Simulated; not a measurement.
# GdCo2B2C: parallel and opposed starts, part 2 of 2

Wanted: the moments of GdCo2B2C and the energy of each order that was tried.

Plane-wave spin-polarised DFT; first run at PBEsol with U = 6 eV on Gd f; each input names its own settings.

So far, largest site moment (μB): step 2 (order 1, typed as ferro +++) 6.94; step 3 (order 2, typed as ferri ++−) 6.94.

In doubt: couplings from runs with rigid moments are approximate, which bears on exchange couplings and what follows from them.

## (4) Start 3: antiferro q=(0,1/2,0) +−+−−+

Level of this step: PBEsol with U = 6 eV on Gd f; plane-wave spin-polarised DFT, collinear, default PAW files, self-consistent single point.

Wavevectors q are in fractions of the reciprocal vectors of the first cell as typed.

The cell is doubled to 12 atoms to hold this order.

File input.yaml:

```yaml
crystal:
  lattice:
    - [-1.782953, 1.782953, 5.124903]
    - [3.565906, -3.565906, 10.249806]
    - [1.782953, 1.782953, -5.124903]
  atoms:
    - { symbol: Gd, position: [0.0, 0.0, 0.0], spin: 7.0 }
    - { symbol: Gd, position: [0.0, 0.5, 0.0], spin: -7.0 }
    - { symbol: Co, position: [0.25, 0.375, 0.5], spin: 2.0 }
    - { symbol: Co, position: [0.25, 0.875, 0.5], spin: -2.0 }
    - { symbol: Co, position: [0.75, 0.125, 0.5], spin: -2.0 }
    - { symbol: Co, position: [0.75, 0.625, 0.5], spin: 2.0 }
    - { symbol: B, position: [0.646926, 0.323463, 0.0] }
    - { symbol: B, position: [0.646926, 0.823463, 0.0] }
    - { symbol: B, position: [0.353074, 0.176537, 0.0] }
    - { symbol: B, position: [0.353074, 0.676537, 0.0] }
    - { symbol: C, position: [0.5, 0.25, 0.0] }
    - { symbol: C, position: [0.5, 0.75, 0.0] }
magnetization:
  spin_polarized: true
kpoints:
  mp_grid: { grid: [14, 7, 14] }
hamiltonian:
  xc: pbesol
  hubbard:
    sites: [{ species: Gd, l: f, u_eff: 6.0 }]
    projectors: ortho-atomic
scf:
  occupations: { method: fermi_dirac, width: 0.1 }
  lower_state_search: "off"
checkpoint:
  write: ground.run
  compress: false
  write_wavefunctions: false
  write_every: 100000
```

The run is started by

```console
dft run input.yaml --threads 4 --pin off --max-ram 8192MiB --backend cpu --events-out ev --progress --plain --runs-dir out
```

Numbers of over 12 decimals in the logs are rounded to 6 here.

The program printed:

```text
[...]
Crystal: 12 atoms, lattice volume = 130.333 Å³
Basis set: ecut = 420 eV, 2553 PW (Γ), FFT grids on a1+a3, a2+2a3, a3
Bands: 88, of which v1, the nominal top of the filled ones, is band 62 counted from 1 (61 counted from 0)
Symmetry: 4 space group operations
[...]
k-points: 372 of 1372
[...]
Starting moments: Σ|m| = 22 μB on 6 of 12 sites
[...]
Free energy (F): -39937.118109 eV
[...]
Internal energy: -39936.847132 eV  (E = F + TS)
E sigma→0 (E₀):  -39936.982621 eV
Entropy (-TS):   -0.270977 eV (-22.581 meV/atom)
Fermi energy:    15.289533 eV
[...]
Occupation matrices written to <dir>
[key lines of the parts left out:]
SCF converged after 20 iterations
Magnetization: 0.0000 μB (62.0000 up, 62.0000 down)
```

The job ended after 2.6 min (4 threads of Arm Neoverse V1, shared host; peak memory 5.7 GiB; 10 min of CPU time).

Site moment by atom:

```tsv
atom	site moment (μB)
Gd1	6.94
Gd2	-6.94
Co3	0.03
Co4	-0.03
Co5	-0.03
Co6	0.03
B7	0.00
B8	0.00
B9	0.00
B10	0.00
C11	0.00
C12	0.00
```

The run ends antiferromagnetic, with moments up to 6.94 μB; some typed moments fell under 0.15 μB, 0.0843 meV an atom above the first run in free energy.

## (5) Run 4 (antiferro q=(1/2,1/2,1/2) +−+−+−)

A self-consistent run from these starting moments shows which magnetic state they lead to.

This order needs a doubled cell of 12 atoms.

This run holds the same structure in another cell (a 5.712 → 11.423 Å, b 11.423 → 10.250 Å, c 5.712 → 3.566 Å, α 143.6 → 90.0°, β 143.6 → 71.8°, γ 52.4 → 26.2°).

input.yaml, the sections that differ from step 4:

```yaml
crystal:
  lattice:
    - [-3.565906, 3.565906, 10.249806]
    - [0.0, 0.0, 10.249806]
    - [0.0, 3.565906, 0.0]
  atoms:
    - { symbol: Gd, position: [0.0, 0.0, 0.0], spin: 7.0 }
    - { symbol: Gd, position: [0.5, 0.0, 0.0], spin: -7.0 }
    - { symbol: Co, position: [0.5, 0.75, 0.5], spin: 2.0 }
    - { symbol: Co, position: [0.0, 0.75, 0.5], spin: -2.0 }
    - { symbol: Co, position: [0.0, 0.25, 0.5], spin: 2.0 }
    - { symbol: Co, position: [0.5, 0.25, 0.5], spin: -2.0 }
    - { symbol: B, position: [0.0, 0.646926, 0.0] }
    - { symbol: B, position: [0.5, 0.646926, 0.0] }
    - { symbol: B, position: [0.0, 0.353074, 0.0] }
    - { symbol: B, position: [0.5, 0.353074, 0.0] }
    - { symbol: C, position: [0.0, 0.5, 0.0] }
    - { symbol: C, position: [0.5, 0.5, 0.0] }
kpoints:
  mp_grid: { grid: [7, 14, 14] }
# magnetization, hamiltonian, scf, checkpoint: as in step 4
```

The program printed:

```text
[...]
Crystal: 12 atoms, lattice volume = 130.333 Å³
Basis set: ecut = 420 eV, 2535 PW (Γ), FFT grids on a1−a2−a3, a2, a3
Bands: 88, of which v1, the nominal top of the filled ones, is band 62 counted from 1 (61 counted from 0)
Symmetry: 8 space group operations
[...]
k-points: 144 of 1372 (time reversal used)
[...]
Free energy (F): -39937.110207 eV
[...]
Internal energy: -39936.838330 eV  (E = F + TS)
E sigma→0 (E₀):  -39936.974268 eV
Entropy (-TS):   -0.271876 eV (-22.656 meV/atom)
Fermi energy:    15.289791 eV
[...]
Occupation matrices written to <dir>
[key lines of the parts left out:]
SCF converged after 24 iterations
Magnetization: 0.0000 μB (62.0000 up, 62.0000 down)
```

Run time: 2.4 min. Hardware: 4 threads; peak memory 2.5 GiB.

The run ends antiferromagnetic, with moments up to 6.93 μB; some typed moments fell under 0.15 μB, 0.743 meV an atom above the first run in free energy.

## (6) Order 5, typed as antiferro q=(0,1/2,0) +−+−+−

A self-consistent run from these starting moments shows which magnetic state they lead to.

This order needs a doubled cell of 12 atoms.

input.yaml, the sections that differ from step 5:

```yaml
crystal:
  lattice:
    - [-1.782953, 1.782953, 5.124903]
    - [3.565906, -3.565906, 10.249806]
    - [1.782953, 1.782953, -5.124903]
  atoms:
    - { symbol: Gd, position: [0.0, 0.0, 0.0], spin: 7.0 }
    - { symbol: Gd, position: [0.0, 0.5, 0.0], spin: -7.0 }
    - { symbol: Co, position: [0.25, 0.375, 0.5], spin: 2.0 }
    - { symbol: Co, position: [0.25, 0.875, 0.5], spin: -2.0 }
    - { symbol: Co, position: [0.75, 0.125, 0.5], spin: 2.0 }
    - { symbol: Co, position: [0.75, 0.625, 0.5], spin: -2.0 }
    - { symbol: B, position: [0.646926, 0.323463, 0.0] }
    - { symbol: B, position: [0.646926, 0.823463, 0.0] }
    - { symbol: B, position: [0.353074, 0.176537, 0.0] }
    - { symbol: B, position: [0.353074, 0.676537, 0.0] }
    - { symbol: C, position: [0.5, 0.25, 0.0] }
    - { symbol: C, position: [0.5, 0.75, 0.0] }
kpoints:
  mp_grid: { grid: [14, 7, 14] }
# magnetization, hamiltonian, scf, checkpoint: as in step 5
```

The program printed:

```text
[...]
Crystal: 12 atoms, lattice volume = 130.333 Å³
Basis set: ecut = 420 eV, 2553 PW (Γ), FFT grids on a1+a3, a2+2a3, a3
Bands: 88, of which v1, the nominal top of the filled ones, is band 62 counted from 1 (61 counted from 0)
Symmetry: 2 space group operations
[...]
k-points: 372 of 1372 (time reversal used)
[...]
Free energy (F): -39937.118109 eV
[...]
Internal energy: -39936.847133 eV  (E = F + TS)
E sigma→0 (E₀):  -39936.982621 eV
Entropy (-TS):   -0.270977 eV (-22.581 meV/atom)
Fermi energy:    15.289528 eV
[...]
Occupation matrices written to <dir>
[key lines of the parts left out:]
SCF converged after 24 iterations
Magnetization: 0.0000 μB (62.0000 up, 62.0000 down)
```

The job ended after 5.7 min (4 threads; peak memory 5.6 GiB).

The run ends antiferromagnetic, with moments up to 6.94 μB; some typed moments fell under 0.15 μB, 0.0843 meV an atom above the first run in free energy.

## (7) Ranking

Lowest of the starts tried; no proof of the ground state; magnetic atoms are those with over 0.25 μB in the lowest state with moments; «order kept» is no where a typed moment turned over or fell under 0.15 μB. Ranking, by row:

```tsv
typed order	final state	order kept	energy over the lowest (meV an atom)	energy (meV a magnetic atom)	largest moment (μB)	net moment (μB a cell)	atoms
ferri ++-	ferromagnetic	no	0	0	6.939	6.766	6
ferro +++	ferromagnetic	no	0.001	0.006	6.939	6.766	6
antiferro q=(0,1/2,0) +-+--+	antiferromagnetic	no	0.085	0.511	6.94	0	12
antiferro q=(0,1/2,0) +-+-+-	antiferromagnetic	no	0.085	0.511	6.94	0	12
antiferro q=(1/2,1/2,1/2) +-+-+-	antiferromagnetic	no	0.744	4.463	6.933	0	12
```

## (8) Results

```yaml
lowest_state_found: ferromagnetic (typed ferri ++−)
largest_site_moment_in_that_state: 6.94 μB
net_moment_a_cell_in_that_state: 6.77 μB
next_state: antiferromagnetic, 0.511 meV a magnetic atom higher
```

Of the runs that finished, the ferromagnetic state from the start «ferri ++−» lies lowest, with moments up to 6.94 μB, 0.51 meV a magnetic atom below the next, an antiferromagnetic state. The two lowest states lie so close that the mesh, the functional or spin–orbit coupling could swap them. A coupling run on the lowest state with moments reads a negative rotation (-1.9 meV a cell at q = (0.00, -0.50, 0.00) of its cell, a point of a coarse mesh), so another order, collinear or not, may lie lower; for orders in the ranking the self-consistent energies outweigh this reading. These are free energies at a smearing of 0.1 eV; extrapolated to zero width the step to the next state is 1.55 meV a magnetic atom.

Caveats: Only free energies at a smearing of 0.1 eV are compared; with states at the Fermi level the differences shift at zero width. Only 3 distinct collinear end states were compared; further patterns, canted and longer-period orders are not in the ranking. The cell is a computed entry of a database, at its computed volume; whether it is the phase that this substance takes at low temperature was not checked, so the results belong to this structure alone. The program's own search for lower states was off in the run that this rests on. The 4f shell is half filled, so it carries no orbital moment to first order.

[Logs and program files are shortened in this print: banners, set-up blocks, solver, clock and traceback lines can be left out without a mark of their own.]

[Logs are printed without paths, hosts, clocks, repeated set-up lines and the standing remarks that a program may print on its own settings, such as how far it seeks lower states.]

[Hosts, paths, dates, database ids (printed as entryN), source tags and the programs' standing remarks are cut or masked in the printed files.]

[Where a cell is said to come from a database of computed structures, the database is the Materials Project.]
